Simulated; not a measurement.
# CaS (Oldhamite, Fm-3m): a volume series of phonon spectra, part 3 of 4

Which modes of CaS (Oldhamite) drive its thermal expansion?

What experiment has found for this phase:
- heat capacity C_P per formula unit 47.4 J/mol/K near room temperature (given in “High-Throughput Prediction of Finite-Temperature Properties using the Quasi-Harmonic Approximation”, 2016, arXiv:1603.06924)

DFT LDA, scalar-relativistic, plane waves, PAW.

So far, highest frequency (cm⁻¹): step 5 (lattice dynamics at this volume, V/V0 1) 353.

The database entry behind the starting cell differs from later determinations by our own check (0.1 to 0.3 % short, probably kX units), so it need not match the best structure at ambient conditions.

### Step 9. Phonons, V/V0 0.985

The same q-mesh and k-mesh are kept at every volume, so that much of their error can cancel in the differences.

The input, input.yaml:

```yaml
crystal:
  lattice:
    - [0.0, 2.7679044811, 2.7679044811]
    - [2.7679044811, 0.0, 2.7679044811]
    - [2.7679044811, 2.7679044811, 0.0]
  atoms:
    - { symbol: Ca, position: [0.0, 0.0, 0.0] }
    - { symbol: S, position: [0.5, 0.5, 0.5] }
kpoints:
  mp_grid: { grid: [8, 8, 8] }
hamiltonian:
  xc: lda
scf:
  occupations: { method: fixed }
output:
  eigenvalues: true
phonons:
  method: dfpt
  dielectric: true
  rigid_motions: translations
  qmesh: [4, 4, 4]
  temperatures: { t_max: 1000, t_step: 50 }
  qpath:
    path:
      - [[0.0, 0.0, 0.0], [0.5, 0.0, 0.5], [0.625, 0.25, 0.625]]
      - [[0.375, 0.375, 0.75], [0.0, 0.0, 0.0], [0.5, 0.5, 0.5], [0.5, 0.25, 0.75], [0.5, 0.0, 0.5]]
    npoints: 10
```

The run is started by

```bash
$ dft run input.yaml --threads 4 --pin off --max-ram 16384MiB --backend cpu --events-out ev --progress --plain --runs-dir out
```

Numbers of over 12 decimals in the logs are rounded to 6 here.

Output:

```text
[...]
Crystal: 2 atoms, lattice volume = 42.411 Å³
Basis set: ecut = 420 eV, 869 PW (Γ), exchange–correlation on 54×54×54 points (8 copies of the dense FFT grid, shifted against one another)
Bands: 12, of which v1, the nominal top of the filled ones, is band 8 counted from 1 (7 counted from 0)
Symmetry: 48 space group operations
k-points: 59 of 512 (irreducible under 8 space group operations, time reversal used)
[...]
optical modes at Γ + LO–TO along q̂ = [0.0000, 1.0000, 0.0000]:
      ω (cm⁻¹)  modes    IR ((D/Å)²/amu)
        250.25      2            14.3170
        358.78      1             7.1585
  optical modes at Γ + LO–TO along q̂ = [0.0000, 0.0000, 1.0000]:
      ω (cm⁻¹)  modes    IR ((D/Å)²/amu)
        250.25      2            14.3170
        358.78      1             7.1585
--- Phonons (arbitrary-q DFPT): 8 irreducible q on the 4×4×4 mesh ---
[...]
interpolated dispersion: 63 rows × 6 modes
[...]
[key lines of the parts left out:]
SCF converged after 7 iterations
Free energy (F): -2646.698225 eV
Fermi energy:    6.665343 eV
```

The job ended after 40 s (4 threads of Intel Xeon Platinum 8488C (Sapphire Rapids), shared host; peak memory 0.91 GiB).

LO-TO term included. The phonon branches at the labelled points (cm⁻¹):

| point | branch 1 | branch 2 | branch 3 | branch 4 | branch 5 | branch 6 |
| --- | --- | --- | --- | --- | --- | --- |
| Γ | 0 | 0 | 0 | 250 | 250 | 359 |
| halfway | 90 | 90 | 198 | 256 | 256 | 292 |
| X | 122 | 122 | 186 | 259 | 259 | 276 |
| halfway | 131 | 144 | 183 | 255 | 264 | 275 |
| U | 152 | 174 | 191 | 243 | 270 | 272 |
| jump to K | 152 | 174 | 191 | 243 | 270 | 272 |
| halfway | 106 | 144 | 191 | 228 | 260 | 319 |
| Γ | 0 | 0 | 0 | 250 | 250 | 359 |
| halfway | 112 | 112 | 162 | 242 | 242 | 344 |
| L | 179 | 179 | 215 | 215 | 276 | 289 |
| halfway | 170 | 171 | 226 | 227 | 267 | 273 |
| W | 161 | 161 | 211 | 237 | 269 | 269 |
| halfway | 136 | 162 | 180 | 255 | 263 | 274 |
| X | 122 | 122 | 186 | 259 | 259 | 276 |

The phonon branches as a text plot (rows in cm⁻¹):

```
    351 |***                      **********
    336 |   *                    *          **
    321 |    **                 *             **
    306 |                      *                *
    292 |      *                                 **
    277 |           ******** **                  ********* ******
    262 |   *************  *********            *     ***********
    247 |***            *** ***   ***********  *            **
    232 |                  *    **           ***     *******
    217 |       **         *****              * ****** ****
    202 |      *  **                                       *
    187 |           *******     *            *              * ***
    172 |    **          *******                *********  ***
    157 |               * * *    *          *  *         ***  *
    142 |              ***   ** *             *             **
    127 |   *       ****       * ***       * *                ***
    112 |        ***            *           *
     97 |  *   **                 **      **
     82 |    **                  *  *
     67 |   *                     ***    **
     52 | *                         *    *
     37 |  *                         *  *
     22 | *                          *  *
      7 |*                            **
         Γ           X  U|K            Γ         L        W     X
```

No mode is imaginary beyond numerical noise at the solved wavevectors. The highest zone-centre mode (no LO–TO term) moved by +3.2 % for a volume change of -1.5 %.

### Step 10. A cell at another volume, V/V0 1.03

Symmetry fixes every atom, so a single point at the scaled cell gives the energy and pressure of this member.

The cell differs from the one that the last finished run ended in (a 3.914 → 3.973 Å, b 3.914 → 3.973 Å, c 3.914 → 3.973 Å).

input.yaml, the sections that differ from step 9:

```yaml
crystal:
  lattice:
    - [0.0, 2.8094292315, 2.8094292315]
    - [2.8094292315, 0.0, 2.8094292315]
    - [2.8094292315, 2.8094292315, 0.0]
  atoms:
    - { symbol: Ca, position: [0.0, 0.0, 0.0] }
    - { symbol: S, position: [0.5, 0.5, 0.5] }
output:
  forces: true
  stress: true
  eigenvalues: true
# kpoints, hamiltonian, scf: as in step 9
# phonons: removed
```

Output:

```text
[...]
Crystal: 2 atoms, lattice volume = 44.349 Å³
Basis set: ecut = 420 eV, 893 PW (Γ)
Bands: 12, of which v1, the nominal top of the filled ones, is band 8 counted from 1 (7 counted from 0)
Symmetry: 48 space group operations
[...]
k-points: 29 of 512
[...]
--- Band table (eV; the first three rows and the last of 29) ---
  k-point 0: bands = [... 4 lower, -5.2718, 6.1680, 6.1680, 6.1680, 10.1215, 10.1215, 10.1215, 10.2992]
  k-point 1: bands = [... 4 lower, -5.1497, 5.4520, 5.9135, 5.9135, 10.1413, 10.3653, 10.3653, 11.0927]
  k-point 2: bands = [... 4 lower, -4.8393, 4.2077, 5.4237, 5.4237, 10.2779, 10.9808, 10.9808, 12.3304]
  k-point 28: bands = [... 4 lower, -4.4500, 4.2681, 4.2681, 4.4917, 10.8520, 10.8520, 12.1004, 12.6177]
[key lines of the parts left out:]
SCF converged after 6 iterations
Free energy (F): -2646.692663 eV
Fermi energy:    6.168040 eV
P = ⅓ Tr σ = -1.8706 GPa (-18.706 kbar)
```

Wall time 0.34 s (4 threads); peak memory 0.32 GiB.

The run ends at a pressure of -1.87 GPa.

### Step 11. Lattice dynamics at this volume, V/V0 1.03

Phonons at this volume give one point of F(V, T); meshes stay fixed along the series.

input.yaml, the sections that differ from step 10:

```yaml
output:
  eigenvalues: true
phonons:
  method: dfpt
  dielectric: true
  rigid_motions: translations
  qmesh: [4, 4, 4]
  temperatures: { t_max: 1000, t_step: 50 }
  qpath:
    path:
      - [[0.0, 0.0, 0.0], [0.5, 0.0, 0.5], [0.625, 0.25, 0.625]]
      - [[0.375, 0.375, 0.75], [0.0, 0.0, 0.0], [0.5, 0.5, 0.5], [0.5, 0.25, 0.75], [0.5, 0.0, 0.5]]
    npoints: 10
# crystal, kpoints, hamiltonian, scf: as in step 10
```

Output:

```text
[...]
Crystal: 2 atoms, lattice volume = 44.349 Å³
Basis set: ecut = 420 eV, 893 PW (Γ), exchange–correlation on 54×54×54 points (8 copies of the dense FFT grid, shifted against one another)
Bands: 12, of which v1, the nominal top of the filled ones, is band 8 counted from 1 (7 counted from 0)
Symmetry: 48 space group operations
k-points: 59 of 512 (irreducible under 8 space group operations, time reversal used)
[...]
optical modes at Γ + LO–TO along q̂ = [0.0000, 1.0000, 0.0000]:
      ω (cm⁻¹)  modes    IR ((D/Å)²/amu)
        227.51      2            14.3887
        341.97      1             7.1943
  optical modes at Γ + LO–TO along q̂ = [0.0000, 0.0000, 1.0000]:
      ω (cm⁻¹)  modes    IR ((D/Å)²/amu)
        227.51      2            14.3887
        341.97      1             7.1943
--- Phonons (arbitrary-q DFPT): 8 irreducible q on the 4×4×4 mesh ---
[...]
interpolated dispersion: 63 rows × 6 modes
[...]
[key lines of the parts left out:]
SCF converged after 7 iterations
Free energy (F): -2646.692664 eV
Fermi energy:    6.168101 eV
```

It took 40 s on 4 threads; peak memory 0.95 GiB; 2.5 min of CPU time.

LO-TO term included. Phonon branches along the path, in cm⁻¹:

| point | branch 1 | branch 2 | branch 3 | branch 4 | branch 5 | branch 6 |
| --- | --- | --- | --- | --- | --- | --- |
| Γ | 0 | 0 | 0 | 228 | 228 | 342 |
| halfway | 90 | 90 | 180 | 232 | 232 | 281 |
| X | 122 | 122 | 184 | 234 | 234 | 250 |
| halfway | 129 | 142 | 181 | 230 | 240 | 249 |
| U | 146 | 172 | 184 | 220 | 246 | 248 |
| jump to K | 146 | 172 | 184 | 220 | 246 | 248 |
| halfway | 107 | 130 | 179 | 210 | 236 | 305 |
| Γ | 0 | 0 | 0 | 228 | 228 | 342 |
| halfway | 103 | 103 | 154 | 221 | 221 | 327 |
| L | 163 | 163 | 198 | 198 | 263 | 276 |
| halfway | 160 | 162 | 209 | 213 | 247 | 256 |
| W | 160 | 160 | 196 | 222 | 244 | 244 |
| halfway | 135 | 155 | 178 | 234 | 238 | 248 |
| X | 122 | 122 | 184 | 234 | 234 | 250 |

The phonon branches as a text plot (rows in cm⁻¹):

```
    335 |***                      **********
    321 |   *                    *          **
    306 |    **                 *             **
    292 |                      *                *
    278 |      *                                 **
    264 |       *            **                  *****
    249 |        ************                   *    ************
    235 | **************    **********         *       **   *****
    221 |*              ***  **  *************          ****
    207 |       **         ******             ***  ******
    192 |         ***                            **      ***
    178 |      *     ******     *            *              *****
    164 |               *  ****                 ************ *
    150 |    **           * *  * *          *  *           ** *
    135 |              ***   ** *             *              ***
    121 |   *     *****        *  **       * *                 **
    107 |       **              **          *
     93 |      *                 *        *
     78 |  * **                   ***      *
     64 |   *                     ***    **
     50 |  *                        *    *
     36 | *                          *  *
     21 | *                          *  *
      7 |*                            **
         Γ           X  U|K            Γ         L        W     X
```

No mode is imaginary beyond numerical noise at the solved wavevectors. The highest zone-centre mode (no LO–TO term) moved by -6.2 % for a volume change of +3.0 %.

### Step 12. Single point at a scaled cell, V/V0 0.97

Symmetry fixes every atom, so a single point at the scaled cell gives the energy and pressure of this member.

The cell differs from the one that the last finished run ended in (a 3.973 → 3.894 Å, b 3.973 → 3.894 Å, c 3.973 → 3.894 Å).

input.yaml, the sections that differ from step 11:

```yaml
crystal:
  lattice:
    - [0.0, 2.7537822738, 2.7537822738]
    - [2.7537822738, 0.0, 2.7537822738]
    - [2.7537822738, 2.7537822738, 0.0]
  atoms:
    - { symbol: Ca, position: [0.0, 0.0, 0.0] }
    - { symbol: S, position: [0.5, 0.5, 0.5] }
output:
  forces: true
  stress: true
  eigenvalues: true
# kpoints, hamiltonian, scf: as in step 11
# phonons: removed
```

Output:

```text
[...]
Crystal: 2 atoms, lattice volume = 41.766 Å³
Basis set: ecut = 420 eV, 869 PW (Γ)
Bands: 12, of which v1, the nominal top of the filled ones, is band 8 counted from 1 (7 counted from 0)
Symmetry: 48 space group operations
[...]
k-points: 29 of 512
[...]
--- Band table (eV; the first three rows and the last of 29) ---
  k-point 0: bands = [... 4 lower, -4.8133, 6.8419, 6.8419, 6.8419, 10.7575, 10.7575, 10.7575, 11.3791]
  k-point 1: bands = [... 4 lower, -4.6715, 6.0866, 6.5532, 6.5532, 10.8202, 11.0214, 11.0214, 11.9793]
  k-point 2: bands = [... 4 lower, -4.3106, 4.7623, 6.0085, 6.0085, 10.9858, 11.6870, 11.6870, 13.1805]
  k-point 28: bands = [... 4 lower, -3.8893, 4.8277, 4.8277, 5.0326, 11.5720, 11.5720, 12.9551, 13.5471]
[key lines of the parts left out:]
SCF converged after 6 iterations
Free energy (F): -2646.691664 eV
Fermi energy:    6.841905 eV
P = ⅓ Tr σ = 2.2048 GPa (22.048 kbar)
```

It took 0.33 s on 4 threads; peak memory 0.32 GiB; 0.81 s of CPU time.

The run ends at a pressure of 2.20 GPa.

### Step 13. Phonons, V/V0 0.97

Phonons at this volume give one point of F(V, T); meshes stay fixed along the series.

input.yaml, the sections that differ from step 12:

```yaml
output:
  eigenvalues: true
phonons:
  method: dfpt
  dielectric: true
  rigid_motions: translations
  qmesh: [4, 4, 4]
  temperatures: { t_max: 1000, t_step: 50 }
  qpath:
    path:
      - [[0.0, 0.0, 0.0], [0.5, 0.0, 0.5], [0.625, 0.25, 0.625]]
      - [[0.375, 0.375, 0.75], [0.0, 0.0, 0.0], [0.5, 0.5, 0.5], [0.5, 0.25, 0.75], [0.5, 0.0, 0.5]]
    npoints: 10
# crystal, kpoints, hamiltonian, scf: as in step 12
```

Output:

```text
[...]
Crystal: 2 atoms, lattice volume = 41.766 Å³
Basis set: ecut = 420 eV, 869 PW (Γ), exchange–correlation on 54×54×54 points (8 copies of the dense FFT grid, shifted against one another)
Bands: 12, of which v1, the nominal top of the filled ones, is band 8 counted from 1 (7 counted from 0)
Symmetry: 48 space group operations
k-points: 59 of 512 (irreducible under 8 space group operations, time reversal used)
[...]
optical modes at Γ + LO–TO along q̂ = [0.0000, 1.0000, 0.0000]:
      ω (cm⁻¹)  modes    IR ((D/Å)²/amu)
        258.08      2            14.3020
        364.69      1             7.1510
  optical modes at Γ + LO–TO along q̂ = [0.0000, 0.0000, 1.0000]:
      ω (cm⁻¹)  modes    IR ((D/Å)²/amu)
        258.08      2            14.3020
        364.69      1             7.1510
--- Phonons (arbitrary-q DFPT): 8 irreducible q on the 4×4×4 mesh ---
[...]
interpolated dispersion: 63 rows × 6 modes
[...]
[key lines of the parts left out:]
SCF converged after 7 iterations
Free energy (F): -2646.691666 eV
Fermi energy:    6.841940 eV
```

The job ended after 42 s (4 threads; peak memory 0.91 GiB).

LO-TO term included. The phonon branches at the labelled points (cm⁻¹):

| point | branch 1 | branch 2 | branch 3 | branch 4 | branch 5 | branch 6 |
| --- | --- | --- | --- | --- | --- | --- |
| Γ | 0 | 0 | 0 | 258 | 258 | 365 |
| halfway | 90 | 90 | 205 | 264 | 264 | 296 |
| X | 122 | 122 | 186 | 267 | 267 | 285 |
| halfway | 132 | 145 | 183 | 263 | 272 | 284 |
| U | 155 | 174 | 193 | 250 | 278 | 281 |
| jump to K | 155 | 174 | 193 | 250 | 278 | 281 |
| halfway | 106 | 150 | 196 | 235 | 269 | 324 |
| Γ | 0 | 0 | 0 | 258 | 258 | 365 |
| halfway | 115 | 115 | 165 | 249 | 249 | 349 |
| L | 184 | 184 | 221 | 221 | 281 | 294 |
| halfway | 172 | 174 | 231 | 234 | 274 | 280 |
| W | 161 | 161 | 217 | 242 | 278 | 278 |
| halfway | 136 | 164 | 180 | 263 | 271 | 283 |
| X | 122 | 122 | 186 | 267 | 267 | 285 |

The phonon branches as a text plot (rows in cm⁻¹):

```
    357 |***                      **********
    342 |   *                    *          **
    327 |    **                 *             **
    312 |                      *                *
    296 |      *                                 ***
    281 |         *************                  ****************
    266 | ***************   **********          *      *     ****
    251 |*               ** ***   ************ *           **
    236 |       *          *    **            **     ******
    220 |        *         *****              * *****   ***
    205 |      *  **                                       *
    190 |           **** ** *** *            *   **         * ***
    175 |    **         ****   *                *  ******   **
    160 |               * ***    *          *  *        ****
    144 |              ***   ** *             *             ***
    129 |   *        ***       * ***       * *                ***
    114 |        ****           *           *
     99 |  *    *                 **      **
     84 |    ***                 *  *
     68 |   *                     ***    **
     53 | *                         *    *
     38 |  *                         *  *
     23 | *                          *  *
      8 |*                            **
         Γ           X  U|K            Γ         L        W     X
```

No mode is imaginary beyond numerical noise at the solved wavevectors. The highest zone-centre mode (no LO–TO term) moved by +6.4 % for a volume change of -3.0 %.

### Step 14. Single point at a scaled cell, V/V0 1.05

Symmetry fixes every atom, so a single point at the scaled cell gives the energy and pressure of this member.

The cell differs from the one that the last finished run ended in (a 3.894 → 3.999 Å, b 3.894 → 3.999 Å, c 3.894 → 3.999 Å).

input.yaml, the sections that differ from step 13:

```yaml
crystal:
  lattice:
    - [0.0, 2.8274967971, 2.8274967971]
    - [2.8274967971, 0.0, 2.8274967971]
    - [2.8274967971, 2.8274967971, 0.0]
  atoms:
    - { symbol: Ca, position: [0.0, 0.0, 0.0] }
    - { symbol: S, position: [0.5, 0.5, 0.5] }
output:
  forces: true
  stress: true
  eigenvalues: true
# kpoints, hamiltonian, scf: as in step 13
# phonons: removed
```

Output:

```text
[...]
Crystal: 2 atoms, lattice volume = 45.210 Å³
Basis set: ecut = 420 eV, 893 PW (Γ)
Bands: 12, of which v1, the nominal top of the filled ones, is band 8 counted from 1 (7 counted from 0)
Symmetry: 48 space group operations
[...]
k-points: 29 of 512
[...]
--- Band table (eV; the first three rows and the last of 29) ---
  k-point 0: bands = [... 4 lower, -5.4125, 5.9615, 5.9615, 5.9615, 9.9224, 9.9224, 9.9224, 9.9683]
  k-point 1: bands = [... 4 lower, -5.2962, 5.2575, 5.7170, 5.7170, 9.9250, 10.1600, 10.1600, 10.7690]
  k-point 2: bands = [... 4 lower, -5.0005, 4.0379, 5.2435, 5.2435, 10.0563, 10.7599, 10.7599, 12.0660]
  k-point 28: bands = [... 4 lower, -4.6219, 4.0979, 4.0979, 4.3257, 10.6277, 10.6277, 11.8347, 12.3288]
[key lines of the parts left out:]
SCF converged after 6 iterations
Free energy (F): -2646.679596 eV
Fermi energy:    5.961533 eV
P = ⅓ Tr σ = -2.9720 GPa (-29.720 kbar)
```

Wall time 0.47 s (4 threads); peak memory 0.34 GiB.

The run ends at a pressure of -2.97 GPa.

[end of part 3 of 4]

[Logs are printed without paths, hosts, clocks, repeated set-up lines and the standing remarks that a program may print on its own settings, such as how far it seeks lower states.]

[Hosts, paths, dates, database ids (printed as entryN), source tags and the programs' standing remarks are cut or masked in the printed files.]

[A step with changed settings may run another functional than the one named; its input shows which.]

[Of the runs on displaced cells, only some may be shown.]
